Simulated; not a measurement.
# Angle-resolved view of the (210) face of CsCl-type CaCd (slab Ca6Cd5), part 3 of 3

Aim: the bands that angle-resolved photoemission would see on the (210) face of CsCl-type CaCd (slab Ca6Cd5), and the vacuum level.

DFT, PBEsol, plane-wave PAW, default files, scalar-relativistic (the session's first sound run).

So far, work function, upper face (eV): step 2 (layer-resolved bands, DOS and potential, PBEsol) 2.88; step 3 (PBEsol spin-orbit, band structure, with spin orbit) 2.88.

**4. With LDA**

This step: DFT, LDA, plane-wave PAW, default files, scalar-relativistic.

The run is repeated with LDA on the same cell, to see how much the levels hang on the functional.

Input file input.yaml:

```yaml
crystal:
  lattice:
    - [3.80926031, 0.0, 0.0]
    - [0.0, 8.5177649972, 0.0]
    - [0.0, 0.0, 21.5177649972]
  atoms:
    - { symbol: Ca, position: [1.0, 0.2990869814, 0.6896718626] }
    - { symbol: Cd, position: [0.5, 0.0097838705, 0.6494781945] }
    - { symbol: Ca, position: [1.0, 0.7077336255, 0.6176199318] }
    - { symbol: Cd, position: [0.5, 0.408760851, 0.579169607] }
    - { symbol: Ca, position: [1.0, 0.108760851, 0.539584804] }
    - { symbol: Cd, position: [0.5, 0.808760851, 0.5] }
    - { symbol: Ca, position: [1.0, 0.508760851, 0.460415196] }
    - { symbol: Cd, position: [0.5, 0.208760851, 0.420830393] }
    - { symbol: Ca, position: [1.0, 0.9097880765, 0.3823800682] }
    - { symbol: Cd, position: [0.5, 0.6077378315, 0.3505218055] }
    - { symbol: Ca, position: [1.0, 0.3184347206, 0.3103281374] }
kpoints:
  mp_grid: { grid: [10, 6, 1] }
scf:
  occupations: { method: fermi_dirac, width: 0.05 }
  n_extra_bands: 20
hamiltonian:
  xc: lda
  pseudopotentials: { kind: paw }
output:
  forces: true
  write_potential: true
  volumetric_format: []
  eigenstates:
    kpoints:
      - [0.5, 0.0, 0.0]
      - [0.45833333, 0.0, 0.0]
      - [0.41666667, 0.0, 0.0]
      - [0.375, 0.0, 0.0]
      - [0.33333333, 0.0, 0.0]
      - [0.29166667, 0.0, 0.0]
      # [... 28 more points ...]
      - [0.5, 0.16666667, 0.0]
      - [0.5, 0.08333333, 0.0]
    e_range: [-8.0, 4.0]
    unfold:
      supercell_matrix: [[1, 0, 0], [0, 1, 0], [0, 0, 1]]
      layers:
        axis: 3
        edges: [0.124435, 0.430727, 0.430827, 0.569172, 0.569272, 0.875564]
```

On the command line:

```console
> dft run input.yaml --threads 8 --pin off --max-ram 20480MiB --backend cpu --events-out ev --progress --plain --runs-dir out
```

Numbers of over 12 decimals in the logs are rounded to 6 here.

The program printed:

```text
[...]
Crystal: 11 atoms, lattice volume = 698.174 Å³
Basis set: ecut = 420 eV, 13703 PW (Γ)
Bands: 100, of which v1, the nominal top of the filled ones, is band 80 counted from 1 (79 counted from 0)
Symmetry: 4 space group operations
[...]
k-points: 24 of 60
[...]
SCF iter   1: F=—  HF=-51226.150461 eV  |F-HF|=—  |Δ(HF+E_count)|=         —  Δρ=4.38e-3  dr2=1.60e-1  ethr=1.77e-3  ⟨swp⟩=12.4  Hψ=12331  notcnv=0  defer=58
[...]
SCF iter   8: F=-51226.114319 eV  HF=-51226.114319 eV  |F-HF|=7.14e-9  |Δ(HF+E_count)|=   4.33e-8  Δρ=2.20e-6  dr2=5.54e-8  ethr=6.25e-11  ⟨swp⟩=21.2  Hψ=18598  notcnv=0
SCF 1 converged in 8 iterations: F = -51226.114319 eV  dr2 = 5.54e-8
[...]
SCF converged after 8 iterations
Free energy (F): -51226.114319 eV
[...]
Internal energy: -51226.057671 eV  (E = F + TS)
E sigma→0 (E₀):  -51226.085995 eV
Entropy (-TS):   -0.056647 eV (-5.150 meV/atom)
Fermi energy:    2.350223 eV
[...]
--- Forces (eV/Å), atoms counted from 1 ---
  atom   1  Ca    -0.00000000    -0.06944439    -0.21003072
  atom   2  Cd    -0.00000000     0.05365325    -0.12239243
  atom   3  Ca    -0.00000000     0.02352837    -0.13778708
  atom   4  Cd     0.00000000     0.04993256     0.04725624
  atom   5  Ca    -0.00000000    -0.05696045    -0.19601059
  atom   6  Cd    -0.00000000     0.00000000     0.00000000
  atom   7  Ca     0.00000000     0.05696045     0.19601059
  atom   8  Cd     0.00000000    -0.04993256    -0.04725624
  atom   9  Ca     0.00000000    -0.02352837     0.13778708
  atom  10  Cd     0.00000000    -0.05365325     0.12239243
  atom  11  Ca     0.00000000     0.06944439     0.21003072
  max |Σ_I F_I| component: 2.78e-17 eV/Å
--- Band table (eV; the first three rows and the last of 24) ---
  k-point 0: bands = [... 76 lower, 0.9866, 1.3088, 1.8000, 2.5423, 2.9892, 3.0055, 3.3942, 3.5366, ... 16 higher]
  k-point 1: bands = [... 76 lower, 1.1439, 1.3090, 1.9802, 2.5111, 2.7883, 3.0943, 3.3204, 3.3940, ... 16 higher]
  k-point 2: bands = [... 76 lower, 1.4064, 1.7048, 1.9676, 2.4184, 2.6543, 2.9846, 3.0043, 3.3193, ... 16 higher]
  k-point 23: bands = [... 76 lower, 1.2577, 1.4551, 1.8117, 1.8367, 2.1211, 2.4260, 2.4900, 3.1303, ... 16 higher]
```

Elapsed: 23 s, on 8 threads of Intel Xeon at 2.60GHz (Ice Lake), shared host; peak memory 3.2 GiB.

Numbers from this step:

```yaml
free_energy: -51226.1143 eV
energy_at_zero_smearing: -51226.0860 eV
smearing_term_ts: 0.05665 eV
fermi_energy: 2.350 eV
work_function_upper_face: 3.023 eV
work_function_lower_face: 3.023 eV
```

A(k,E), total over k along the path and E. Zero: Fermi level.

Ten even steps from '0' (0.0 eV⁻¹) to '9' (12.0 eV⁻¹), each cell a mean:
```
7777787777777777789998777997654456677
5656667788877788766555776556788887655
7765555567877776656667544667765566777
2223335666677665555566864222454443232
3222355443333333333332255533222223333
3445533211111123322232335444233222233
4564353211100111243343333765443455554
3324321221111112212222222024433222333
1111122111122221011111000101312232111
0010001121111111100000011000243311000
3200000001111111111111000011000011233
3332000000000000000000011100011111233
1111432000000000111111100001221223211
1011012443222221000000001221332221111
0110110001222211110011222122000000000
0001101110000011112211102310000000000
0000011001111111110002231000000000000
0000000110000000112220000000000000000
0000000000111111000000000000000000000
0000000000000000000000000000000000000
0000000000000000000000000000000000000
0000000000000000000000000000000000000
```
Columns: k along the path (Å⁻¹) from 0 to 2.39 (not evenly spaced); rows upwards: E (eV) from -7.7 to 2.76.

Peaks of A(k,E) at the labelled points: for each region the eleven nearest the zero at most, each over 6 % of that point's highest, and the highest may be left out; weight and spread sum the levels within three half widths or 0.3 eV, so near peaks share levels. Peaks of the spectral function, the first 40 of 132 rows:

```
point  weight on  E (eV)  A (1/eV)  weight near the peak  rms spread of levels (eV)
    X      total   -1.48      6.55                     1                          0
    X      total   -0.66     12.46                     4                       0.12
    X      total   -0.44     11.79                     5                      0.178
    X      total    -0.2     7.241                     3                      0.114
    X      total    0.18       7.3                     3                      0.109
    X      total     0.4     11.53                     3                      0.109
    X      total    0.76     6.783                     1                          0
    X      total     1.4      13.1                     5                       0.14
    X      total    1.66     16.41                     5                       0.13
    X      total    1.98     9.127                     4                       0.17
    X      total    2.08     10.21                     4                      0.128
    X        top   -1.48     2.821                 0.434                          0
    X        top   -0.66     3.414                 1.266                      0.114
    X        top   -0.44     4.388                 1.612                       0.17
    X        top    -0.2     2.516                 1.093                      0.113
    X        top    0.18     2.378                 1.164                      0.103
    X        top     0.4     4.871                 1.164                      0.103
    X        top    0.76     3.094                 0.462                          0
    X        top     1.4      5.51                 1.977                      0.138
    X        top    1.66     6.526                 2.075                      0.133
    X        top       2     3.312                 1.548                      0.177
    X        top    2.08     3.804                 1.364                      0.121
    X     middle   -1.48     0.906                 0.132                          0
    X     middle   -0.68     5.904                 1.466                      0.119
    X     middle   -0.42     3.182                 1.774                      0.185
    X     middle    -0.2     2.208                 0.812                      0.114
    X     middle    0.18     2.541                 0.671                      0.117
    X     middle    0.42     1.813                 0.671                      0.117
    X     middle    0.76     0.592                 0.075                          0
    X     middle    1.32     2.298                 0.574                      0.056
    X     middle    1.42     2.107                 1.134                      0.155
    X     middle    1.66     3.332                 0.842                      0.117
    X     middle    1.98     2.502                 0.898                      0.132
    Γ      total   -1.82     6.584                     1                          0
    Γ      total   -1.36     6.655                     1                          0
    Γ      total   -1.04     6.677                     1                          0
    Γ      total   -0.56     6.349                     1                          0
    Γ      total     0.2     6.561                     1                          0
    Γ      total    0.64     12.66                     2                      0.008
    Γ      total    1.04     8.134                     4                        0.1
```

From the Fermi level. Table of planar mean, electrostatic potential by z:

```
z (Å)  planar mean, electrostatic potential (eV)
  0.0                                       3.02
  0.5                                       3.02
  1.0                                       3.02
  1.5                                       3.02
  2.0                                       3.02
  2.5                                       3.02
  3.0                                       3.01
  3.5                                       3.00
  4.0                                       2.96
  4.5                                       2.85
  5.0                                       2.59
  5.5                                       1.99
  6.0                                      0.324
  6.5                                      -2.62
  7.0                                      -4.18
  7.5                                      -4.10
  8.0                                      -5.06
  8.5                                      -4.75
  9.0                                      -3.47
  9.5                                      -3.91
 10.0                                      -4.33
 10.5                                      -3.49
 11.0                                      -3.46
 11.5                                      -4.32
 12.0                                      -3.95
 12.5                                      -3.45
 13.0                                      -4.70
 13.5                                      -5.10
 14.0                                      -4.13
 14.5                                      -4.19
 15.0                                      -2.72
 15.5                                      0.225
 16.0                                       1.96
 16.5                                       2.58
 17.0                                       2.84
 17.5                                       2.95
 18.0                                       3.00
 18.5                                       3.01
 19.0                                       3.02
 19.5                                       3.02
 20.0                                       3.02
 20.5                                       3.02
 21.0                                       3.02
```

Levels are drawn here with a half width of 0.05 eV, so heights of A(k,E) don't compare between steps with other widths.

The two runs compared:

```
                      quantity  this run  base run  difference
work function, upper face (eV)    3.0235    2.8768       0.147
work function, lower face (eV)    3.0235    2.8768       0.147
```

One result that differs is the work function, upper face, 3.02 eV against 2.88 eV.

**5. Results**

- work function: 2.88 eV
- Cd 4d centre of the filled part above −10 eV, from the plotted curve, middle: -8.44 eV

What this shows: The Fermi level of the (210) face of CsCl-type CaCd (slab Ca6Cd5) lies 2.88 eV below the vacuum. These regions are too coarse for a count of the upper face's surface states. At 21.2 eV the valence spectrum has its highest listed peak within 10.8 eV at 8.6 eV (Cd 4d). At 1486.7 eV the valence spectrum has its highest listed peak within 13 eV at 8.5 eV (Cd 4d). The shell named is the one with most of the intensity, cross sections included, not always the one with most states there. With spin-orbit coupling on, the work function stays within 0.02 eV. With LDA, the work function moves from 2.88 to 3.02 eV. The structure comes from a computed Materials Project entry, not from a measurement. Semilocal functionals put filled localised shells such as Cd 4d too near the top of the filled states. Small or evenly spaced maxima in the DOS and spectra can be ripples of the k-mesh or the slab's few quantum-well levels. The slab's own atoms span 8.2 Å, so bulk bands appear as a few quantum-well levels, and states of the two faces can mix.

[Logs are printed without paths, hosts, clocks, repeated set-up lines and the standing remarks that a program may print on its own settings, such as how far it seeks lower states.]

[Hosts, paths, dates, database ids (printed as entryN), source tags and the programs' standing remarks are cut or masked in the printed files.]

[Maps of the electrostatic potential energy from the program leave out the sawtooth potential of an applied field or a dipole correction, so their vacuum need not be flat; work functions include it.]
